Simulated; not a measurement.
## Ru (P6_3/mmc): ballistic conductance

Aim: how many channels does Ru (P6_3/mmc) offer at the Fermi level, and how does that depend on direction?

Program: an electronic-structure code. Level of theory: plane-wave DFT, r2SCAN, PAW files; ballistic transport by layer matching (Landauer), zero bias. Results are calculated unless marked as measured.

This is a report of a sequence of runs, with most program output left out.

**1. Set-up**

The structure is hexagonal, space group P6_3/mmc (No. 194). The conventional cell has a = 2.706 Å, b = 2.706 Å, c = 4.282 Å, α = 90.00°, β = 90.00°, γ = 120.00°. Ru has 12 Ru at 2.65 to 2.71 Å nearest.

**2. The bulk crystal**

A single point of the primitive cell comes first: the pressure and the density of states show where the cell and the Fermi level stand, and the states by energy give velocity sums over the whole Fermi surface.

Input file input.yaml:

```yaml
crystal:
  lattice:
    - [2.7058, 0.0, 0.0]
    - [-1.3529, 2.3432915376, 0.0]
    - [0.0, 0.0, 4.2819]
  atoms:
    - { symbol: Ru, position: [0.3333333333, 0.6666666667, 0.25] }
    - { symbol: Ru, position: [0.6666666667, 0.3333333333, 0.75] }
hamiltonian:
  xc: r2scan
scf:
  occupations: { method: methfessel_paxton, width: 0.05 }
kpoints:
  mp_grid: { grid: [17, 17, 10] }
output:
  states_by_energy: { minimum_broadening: 0.025 }
  dos: { projected: false, e_range: [-8, 6], de: 0.05 }
  forces: true
  stress: true
```

Run with:

```console
dft run input.yaml --threads 4 --pin off --max-ram 9216MiB --backend cpu --events-out ev --progress --plain --runs-dir out
```

Run time: 2.3 min. Hardware: 4 threads of Arm Neoverse V2, shared host; peak memory 1.3 GiB; 8.3 min of CPU time.

This step gave:

| Item | Value |
| --- | --- |
| free energy | -11781.4016 eV |
| energy at zero smearing | -11781.4015 eV |
| Fermi energy | 23.42 eV |
| pressure | -2.065 GPa |

The density of states has structure finer than the step of the table below, so its rows give means over 0.25 eV, whole bins alone (the curve runs from -8 to 1.4 eV). Peaks (eV: height): -5.600: 3.48, -4.650: 3.70, -4.050: 3.18, -2.950: 3.97, -2.300: 3.89, -1.600: 3.50.

Cut short of the highest computed levels, where the bands run out. The density of states by energy, zero at the Fermi level; means over each step:

| energy (eV) | density of states (states/eV a cell) |
| --- | --- |
| -7.75 | 0.0901 |
| -7.50 | 0.116 |
| -7.25 | 0.144 |
| -7.00 | 0.177 |
| -6.75 | 0.221 |
| -6.50 | 0.749 |
| -6.25 | 1.87 |
| -6.00 | 2.68 |
| -5.75 | 3.20 |
| -5.50 | 3.00 |
| -5.25 | 2.32 |
| -5.00 | 1.84 |
| -4.75 | 2.62 |
| -4.50 | 2.53 |
| -4.25 | 2.16 |
| -4.00 | 3.01 |
| -3.75 | 2.58 |
| -3.50 | 1.15 |
| -3.25 | 2.09 |
| -3.00 | 3.69 |
| -2.75 | 2.82 |
| -2.50 | 2.86 |
| -2.25 | 3.33 |
| -2.00 | 2.64 |
| -1.75 | 3.10 |
| -1.50 | 3.01 |
| -1.25 | 2.29 |
| -1.00 | 1.76 |
| -0.75 | 1.79 |
| -0.50 | 1.72 |
| -0.25 | 1.66 |
| 0.00 | 1.59 |
| 0.25 | 1.59 |
| 0.50 | 1.72 |
| 0.75 | 1.98 |
| 1.00 | 2.63 |
| 1.25 | 3.15 |

The pressure of -2.1 GPa shows that this functional would shrink the cell, by an amount that the stiffness sets; the lattice is kept as given.

**3. Current along the normal of (001)**

The cell is set up so that its first two vectors span the (001) plane. A perfect crystal passes every channel, so the count of right-moving states at the Fermi level is the result. The mesh across the current, 36×36, is finer than the density's, because channels open and close sharply across the zone. Energies from -0.27 to 0.27 eV in steps of 0.036 eV cover the slope of the Fermi function at 300 K, so the program can form a conductance.

Input file input.yaml:

```yaml
crystal:
  lattice:
    - [2.7058, 0.0, 0.0]
    - [-1.3529, 2.3432915376, 0.0]
    - [0.0, 0.0, 4.2819]
  atoms:
    - { symbol: Ru, position: [0.6666666667, 0.3333333333, 0.25] }
    - { symbol: Ru, position: [0.3333333333, 0.6666666667, 0.75] }
hamiltonian:
  xc: r2scan
scf:
  occupations: { method: methfessel_paxton, width: 0.05 }
kpoints:
  mp_grid: { grid: [17, 17, 9] }
output:
  transmission:
    leads: [[0, 0]]
    kmesh: [36, 36]
    e_range: [-0.27, 0.27]
    de: 0.036
```

The job ended after 40 s (4 threads; peak memory 0.4 GiB; 1.8 min of CPU time).

This step gave:

- free energy: -11781.4054 eV
- Fermi energy: 23.41 eV
- cell area: 6.340 Å²
- ballistic conductance of the lead: 1.65e15 S/m²
- estimated errors of the lead's conductance: 0, 3.6, 0.4 % (band edges, k-mesh, distance from neutral)
- lead conductance per cell: 1.347 G₀

Per spin. The open channels, zone mean, lead by energy, zero at the Fermi level:

| energy (eV) | open channels, zone mean, lead |
| --- | --- |
| -0.270 | 1.43 |
| -0.234 | 1.42 |
| -0.198 | 1.50 |
| -0.162 | 1.47 |
| -0.126 | 1.44 |
| -0.090 | 1.40 |
| -0.054 | 1.39 |
| -0.018 | 1.35 |
| 0.018 | 1.33 |
| 0.054 | 1.33 |
| 0.090 | 1.35 |
| 0.126 | 1.39 |
| 0.162 | 1.36 |
| 0.198 | 1.36 |
| 0.234 | 1.34 |
| 0.270 | 1.38 |

Open channels over k1 and k2. At -0.0180 eV from the Fermi level (the log's summary may quote the solved energy on the other side of it).

Ten even steps from '0' (0.00) to '9' (3.00), each cell a mean:
```
999953332002233399999933333333333379
489994330000002349999433333333333334
336696330000000136696333333333333333
333333323333333333233333333333333333
320000325555555555433100022333333333
300000336666666666664310000133333333
320000336666666666666642000023333333
332000336666666666666665320003333333
333310336666666666666666643103333366
888442336666666699976666666423348899
999993316666666699998666666651359999
999997333566666668999666666663337799
488443330246666666777666666663302344
333333330013466666666666666663300133
333333331000235666666666666663300003
333333333000002466666666666663300000
333333333311000134666666666663300001
333333333333222233133333333331322223
333333333333333337333111111113337333
333333333333333399993310000003379996
884333333333333899998332000003338999
999333333333333599999333332233333599
```
Columns: k1 (b1) from -0.5 to 0.472; rows upwards: k2 (b2) from -0.5 to 0.472.

K parallel (0, 0); listed up to 1.5 Å⁻¹. The Im kz of the slowest decaying states by energy, zero at the Fermi level:

| energy (eV) | decay 1 (Å⁻¹) | decay 2 (Å⁻¹) | decay 3 (Å⁻¹) |
| --- | --- | --- | --- |
| -0.270 | 0.485 | 0.714 | - |
| -0.234 | 0.486 | 0.718 | - |
| -0.198 | 0.487 | 0.722 | - |
| -0.162 | 0.487 | 0.726 | 1.50 |
| -0.126 | 0.487 | 0.731 | 1.50 |
| -0.090 | 0.487 | 0.735 | 1.49 |
| -0.054 | 0.487 | 0.739 | 1.49 |
| -0.018 | 0.487 | 0.743 | 1.49 |
| 0.018 | 0.486 | 0.747 | 1.48 |
| 0.054 | 0.486 | 0.751 | 1.48 |
| 0.090 | 0.485 | 0.755 | 1.48 |
| 0.126 | 0.484 | 0.758 | 1.47 |
| 0.162 | 0.483 | 0.762 | 1.47 |
| 0.198 | 0.481 | 0.766 | 1.47 |
| 0.234 | 0.480 | 0.770 | 1.46 |
| 0.270 | 0.478 | 0.774 | 1.46 |

The program's largest error estimate for it is 3.6 %, from the k-mesh.

By hand: G/A = G0 N/A = 7.748×10⁻⁵ S × 1.347 / 6.340×10⁻²⁰ m² = 1.65×10¹⁵ S/m², with N the thermal mean of the channels per spin.

**4. Current along the normal of (100)**

The cell is set up so that its first two vectors span the (100) plane. A perfect crystal passes every channel, so the count of right-moving states at the Fermi level is the result.

System of this step: Ru. The structure is hexagonal, space group P6_3/mmc (No. 194). Conventional cell: a = 2.706 Å, b = 2.706 Å, c = 4.282 Å, α = 90.00°, β = 90.00°, γ = 120.00°. Ru has 12 Ru at 2.65 to 2.71 Å nearest. built on the (1 0 0) plane.

Input file input.yaml:

```yaml
crystal:
  lattice:
    - [2.7058, 0.0, 0.0]
    - [0.0, 4.2819, 0.0]
    - [0.0, 0.0, 4.6865830751]
  atoms:
    - { symbol: Ru, position: [0.5, 0.75, 0.1666666667] }
    - { symbol: Ru, position: [0.0, 0.25, 0.3333333333] }
    - { symbol: Ru, position: [0.0, 0.75, 0.6666666667] }
    - { symbol: Ru, position: [0.5, 0.25, 0.8333333333] }
hamiltonian:
  xc: r2scan
scf:
  occupations: { method: methfessel_paxton, width: 0.05 }
kpoints:
  mp_grid: { grid: [15, 9, 9] }
output:
  transmission:
    leads: [[0, 0]]
    kmesh: [30, 20]
    e_range: [-0.27, 0.27]
    de: 0.036
```

Elapsed: 6.6 min, on 4 threads; peak memory 0.68 GiB.

Numbers from this step:

```
free energy                                : -23562.8278 eV
energy at zero smearing                    : -23562.8279 eV
Fermi energy                               : 23.39 eV
cell area                                  : 11.59 Å²
ballistic conductance of the lead          : 1.41e15 S/m²
estimated errors of the lead's conductance : 0, 3.9, 0 % (band edges, k-mesh, distance from neutral)
lead conductance per cell                  : 2.109 G₀
```

Per spin. Table of open channels, zone mean, lead by energy, zero at the Fermi level:

| energy (eV) | open channels, zone mean, lead |
| --- | --- |
| -0.270 | 2.1 |
| -0.234 | 2.17 |
| -0.198 | 2.15 |
| -0.162 | 2.13 |
| -0.126 | 2.12 |
| -0.090 | 2.13 |
| -0.054 | 2.12 |
| -0.018 | 2.09 |
| 0.018 | 2.10 |
| 0.054 | 2.10 |
| 0.090 | 2.09 |
| 0.126 | 2.13 |
| 0.162 | 2.12 |
| 0.198 | 2.13 |
| 0.234 | 2.10 |
| 0.270 | 2.17 |

Open channels over k1 and k2. At -0.0180 eV from the Fermi level (the log's summary may quote the solved energy on the other side of it).

Values, 12 rows by 16 columns, each cell a mean:
```
2.00 2.00 0.69 0.00 0.00 0.00 0.60 1.00 1.00 1.00 0.13 0.00 0.00 0.11 1.52 2.00
3.60 3.12 1.73 0.13 0.83 1.36 2.53 3.12 3.40 2.76 2.03 1.15 0.37 0.53 2.48 3.60
3.08 3.40 2.09 1.83 2.57 3.00 3.07 4.00 4.00 3.60 3.00 2.89 2.23 1.64 2.92 3.40
1.67 1.72 1.00 2.07 3.00 3.00 3.00 3.53 4.32 3.07 3.00 3.00 2.80 1.33 1.08 2.20
0.47 1.00 1.07 2.11 3.00 3.00 3.01 3.63 4.00 3.17 3.00 3.00 2.80 1.44 1.00 1.00
0.47 1.00 1.33 2.27 3.00 3.00 3.07 4.00 4.00 3.60 3.00 3.00 2.80 1.87 1.00 1.00
0.47 1.00 1.20 2.19 3.00 3.00 3.04 3.81 4.00 3.39 3.00 3.00 2.80 1.65 1.00 1.00
0.87 1.24 1.00 2.07 3.00 3.00 3.00 3.53 4.11 3.07 3.00 3.00 2.80 1.33 1.03 1.40
2.47 2.68 1.16 2.39 3.00 3.00 3.04 3.81 4.21 3.39 3.00 3.00 2.92 1.53 1.77 3.00
4.00 3.68 2.53 0.40 1.45 2.31 3.04 3.81 4.00 3.39 2.73 2.04 0.75 1.07 3.25 4.00
2.40 2.24 1.12 0.00 0.15 0.25 1.08 1.51 1.60 1.41 0.57 0.20 0.05 0.21 1.87 2.40
3.20 2.24 0.11 0.00 0.00 0.00 0.96 1.60 1.60 1.60 0.21 0.00 0.00 0.00 0.64 3.20
```
Columns: k1 (b1) from -0.5 to 0.467; rows upwards: k2 (b2) from -0.5 to 0.45.

K parallel (0, 0); listed up to 1.5 Å⁻¹. Im kz of the slowest decaying states against energy, zero at the Fermi level:

| energy (eV) | decay 1 (Å⁻¹) | decay 2 (Å⁻¹) | decay 3 (Å⁻¹) | decay 4 (Å⁻¹) |
| --- | --- | --- | --- | --- |
| -0.270 | 0.423 | 0.447 | 0.491 | 0.597 |
| -0.234 | 0.427 | 0.449 | 0.497 | 0.605 |
| -0.198 | 0.431 | 0.451 | 0.502 | 0.614 |
| -0.162 | 0.435 | 0.453 | 0.507 | 0.622 |
| -0.126 | 0.439 | 0.454 | 0.512 | 0.629 |
| -0.090 | 0.442 | 0.455 | 0.516 | 0.632 |
| -0.054 | 0.446 | 0.456 | 0.521 | 0.634 |
| -0.018 | 0.45 | 0.457 | 0.525 | 0.637 |
| 0.018 | 0.454 | 0.457 | 0.530 | 0.640 |
| 0.054 | 0.457 | 0.457 | 0.534 | 0.642 |
| 0.090 | 0.457 | 0.461 | 0.538 | 0.644 |
| 0.126 | 0.456 | 0.465 | 0.542 | 0.647 |
| 0.162 | 0.455 | 0.469 | 0.545 | 0.649 |
| 0.198 | 0.454 | 0.472 | 0.549 | 0.652 |
| 0.234 | 0.453 | 0.476 | 0.553 | 0.654 |
| 0.270 | 0.451 | 0.480 | 0.556 | 0.656 |

The ballistic conductance of the lead is 1.4e15 S/m², 14 % under the 1.6e15 S/m² of the last finished run.

**5. Current along the normal of (110)**

The cell is set up so that its first two vectors span the (110) plane. A perfect crystal passes every channel, so the count of right-moving states at the Fermi level is the result.

This run holds the same structure in another cell (a 2.706 → 4.282 Å, b 4.282 → 4.687 Å, c 4.687 → 2.706 Å).

Input file input.yaml:

```yaml
crystal:
  lattice:
    - [4.2819, 0.0, 0.0]
    - [0.0, 4.6865830751, 0.0]
    - [0.0, 0.0, 2.7058]
  atoms:
    - { symbol: Ru, position: [0.25, 0.3333333333, 0.0] }
    - { symbol: Ru, position: [0.75, 0.6666666667, 0.0] }
    - { symbol: Ru, position: [0.75, 0.1666666667, 0.5] }
    - { symbol: Ru, position: [0.25, 0.8333333333, 0.5] }
hamiltonian:
  xc: r2scan
scf:
  occupations: { method: methfessel_paxton, width: 0.05 }
kpoints:
  mp_grid: { grid: [9, 9, 15] }
output:
  transmission:
    leads: [[0, 0]]
    kmesh: [20, 18]
    e_range: [-0.27, 0.27]
    de: 0.036
```

Elapsed: 13 min, on 4 threads; peak memory 0.86 GiB.

Numbers from this step:

```
cell area                                  : 20.07 Å²
ballistic conductance of the lead          : 1.47e15 S/m²
estimated errors of the lead's conductance : 0, 5.1, 0.1 % (band edges, k-mesh, distance from neutral)
lead conductance per cell                  : 3.811 G₀
```

Per spin. Open channels, zone mean, lead against energy, zero at the Fermi level:

| energy (eV) | open channels, zone mean, lead |
| --- | --- |
| -0.270 | 3.76 |
| -0.234 | 3.87 |
| -0.198 | 3.89 |
| -0.162 | 3.86 |
| -0.126 | 3.84 |
| -0.090 | 3.69 |
| -0.054 | 3.81 |
| -0.018 | 3.76 |
| 0.018 | 3.87 |
| 0.054 | 3.84 |
| 0.090 | 3.76 |
| 0.126 | 3.78 |
| 0.162 | 3.86 |
| 0.198 | 3.91 |
| 0.234 | 3.89 |
| 0.270 | 3.98 |

Open channels over k1 and k2. At -0.0180 eV from the Fermi level (the log's summary may quote the solved energy on the other side of it).

Ten even steps from '_' (0.00) to '@' (8.00):
```
++::::**##%%@@##############@@%%##**::::
++::::--####++++++######++++++####--::::
++::::--##**********************##--::::
______--**************************--____
__....--##++------------------++##--....
::....--++++------------------++++--....
::....++++++++--++++++++++--++++++++....
::....++++++++++++++++++++++++++++++....
::....++++++**++++++++++++++**++++++....
::....++++++++++++++++++++++++++++++....
::....++++++++--++++++++++--++++++++....
::....--++++------------------++++--....
__....--##++------------------++##--....
______--**************************--____
++::::--##**********************##--::::
++::::--####++++++######++++++####--::::
++::::**##%%@@##############@@%%##**::::
++::::####@@@@##############@@@@####::::
```
Columns: k1 (b1) from -0.5 to 0.45; rows upwards: k2 (b2) from -0.5 to 0.444.

K parallel (0, 0); listed up to 1.5 Å⁻¹. Table of Im kz of the slowest decaying states by energy, zero at the Fermi level:

| energy (eV) | decay 1 (Å⁻¹) | decay 2 (Å⁻¹) | decay 3 (Å⁻¹) | decay 4 (Å⁻¹) |
| --- | --- | --- | --- | --- |
| -0.270 | 0.297 | 0.328 | 0.392 | 0.549 |
| -0.234 | 0.298 | 0.329 | 0.394 | 0.551 |
| -0.198 | 0.298 | 0.330 | 0.397 | 0.552 |
| -0.162 | 0.298 | 0.332 | 0.399 | 0.554 |
| -0.126 | 0.297 | 0.332 | 0.401 | 0.555 |
| -0.090 | 0.296 | 0.333 | 0.403 | 0.556 |
| -0.054 | 0.295 | 0.334 | 0.404 | 0.558 |
| -0.018 | 0.293 | 0.335 | 0.405 | 0.559 |
| 0.018 | 0.290 | 0.335 | 0.406 | 0.560 |
| 0.054 | 0.288 | 0.335 | 0.407 | 0.562 |
| 0.090 | 0.284 | 0.336 | 0.408 | 0.563 |
| 0.126 | 0.281 | 0.336 | 0.408 | 0.564 |
| 0.162 | 0.277 | 0.336 | 0.408 | 0.566 |
| 0.198 | 0.272 | 0.336 | 0.408 | 0.567 |
| 0.234 | 0.268 | 0.336 | 0.408 | 0.568 |
| 0.270 | 0.263 | 0.335 | 0.407 | 0.569 |

The ballistic conductance of the lead is 1.5e15 S/m², 4.3 % over the 1.4e15 S/m² of the last finished run, within the error estimates, leads' steps apart, of 3.9 and 5.1 %.

**6. Current along the normal of (102)**

The cell is set up so that its first two vectors span the (102) plane. A perfect crystal passes every channel, so the count of right-moving states at the Fermi level is the result.

This run holds the same structure in another cell (a 4.282 → 6.348 Å, b 4.687 → 2.706 Å, c 2.706 → 4.282 Å, β 90.0 → 47.6°).

Input file input.yaml:

```yaml
crystal:
  lattice:
    - [6.3481279548, 0.0, 0.0]
    - [0.0, 2.7058, 0.0]
    - [2.8882007012, 0.0, 3.1611650257]
  atoms:
    - { symbol: Ru, position: [0.6666666667, 0.0, 0.0833333333] }
    - { symbol: Ru, position: [0.8333333333, 0.5, 0.4166666667] }
    - { symbol: Ru, position: [0.1666666667, 0.5, 0.5833333333] }
    - { symbol: Ru, position: [0.3333333333, 0.0, 0.9166666667] }
hamiltonian:
  xc: r2scan
scf:
  occupations: { method: methfessel_paxton, width: 0.05 }
kpoints:
  mp_grid: { grid: [9, 15, 13] }
output:
  transmission:
    leads: [[0, 0]]
    kmesh: [18, 30]
    e_range: [-0.27, 0.27]
    de: 0.036
```

The job ended after 13 min (4 threads; peak memory 1.1 GiB).

This step gave:

```yaml
free_energy: -23562.8222 eV
cell_area: 17.18 Å²
ballistic_conductance_of_the_lead: 1.74e15 S/m²
estimated_errors_of_the_lead_s_conductance: 0, 2.1, 0.2 % (band edges, k-mesh, distance from neutral)
lead_conductance_per_cell: 3.855 G₀
```

Per spin. Open channels, zone mean, lead against energy, zero at the Fermi level:

| energy (eV) | open channels, zone mean, lead |
| --- | --- |
| -0.270 | 4.01 |
| -0.234 | 3.93 |
| -0.198 | 3.89 |
| -0.162 | 3.86 |
| -0.126 | 3.86 |
| -0.090 | 3.90 |
| -0.054 | 3.91 |
| -0.018 | 3.86 |
| 0.018 | 3.83 |
| 0.054 | 3.82 |
| 0.090 | 3.9 |
| 0.126 | 3.92 |
| 0.162 | 3.84 |
| 0.198 | 3.81 |
| 0.234 | 3.82 |
| 0.270 | 3.79 |

Open channels over k1 and k2. At -0.0180 eV from the Fermi level (the log's summary may quote the solved energy on the other side of it).

Ten even steps from '_' (2.00) to '@' (8.00), each cell a mean:
```
____..------==##++::++##==------..__
____..::::------======------::::..__
______....::::..::==::..::::....____
..________......______......________
++--..............................--
**++--..........................--++
**====--......................--====
**======......................======
@@##++++--::::..::::::..::::--++++##
%%@@%%****====--==--==--====****%%@@
@@@@%%##******++++--++++******##%%@@
@@@@%%****++++====--====++++****%%@@
%%%%**++==--::..::::::..::--==++**%%
##++++==::..................::==++++
**====--......................--====
**++--::......................::--++
**==..............................==
::..........______________..........
______............--............____
____..::::----::======::----::::..__
____..------==##==--==##==------..__
____::------**##--__--##**------::__
```
Columns: k1 (b1) from -0.5 to 0.444; rows upwards: k2 (b2) from -0.5 to 0.467.

K parallel (0, 0); listed up to 1.5 Å⁻¹. The Im kz of the slowest decaying states by energy, zero at the Fermi level:

| energy (eV) | decay 1 (Å⁻¹) | decay 2 (Å⁻¹) | decay 3 (Å⁻¹) | decay 4 (Å⁻¹) |
| --- | --- | --- | --- | --- |
| -0.270 | 0.294 | 0.435 | 0.556 | 0.589 |
| -0.234 | 0.290 | 0.436 | 0.555 | 0.595 |
| -0.198 | 0.285 | 0.436 | 0.553 | 0.599 |
| -0.162 | 0.280 | 0.437 | 0.551 | 0.604 |
| -0.126 | 0.0394 | 0.275 | 0.438 | 0.550 |
| -0.090 | 0.0587 | 0.269 | 0.439 | 0.547 |
| -0.054 | 0.0723 | 0.262 | 0.440 | 0.545 |
| -0.018 | 0.0832 | 0.255 | 0.441 | 0.543 |
| 0.018 | 0.0922 | 0.247 | 0.442 | 0.540 |
| 0.054 | 0.0998 | 0.239 | 0.443 | 0.538 |
| 0.090 | 0.106 | 0.229 | 0.444 | 0.535 |
| 0.126 | 0.112 | 0.219 | 0.445 | 0.532 |
| 0.162 | 0.117 | 0.208 | 0.446 | 0.528 |
| 0.198 | 0.121 | 0.195 | 0.447 | 0.525 |
| 0.234 | 0.124 | 0.181 | 0.448 | 0.521 |
| 0.270 | 0.127 | 0.165 | 0.449 | 0.517 |

The ballistic conductance of the lead is 1.7e15 S/m², 18 % over the 1.5e15 S/m² of the last finished run.

[end of part 1 of 2]

[Logs are printed without paths, hosts, clocks, repeated set-up lines and the standing remarks that a program may print on its own settings, such as how far it seeks lower states.]

[Hosts, paths, dates, database ids (printed as entryN), source tags and the programs' standing remarks are cut or masked in the printed files.]
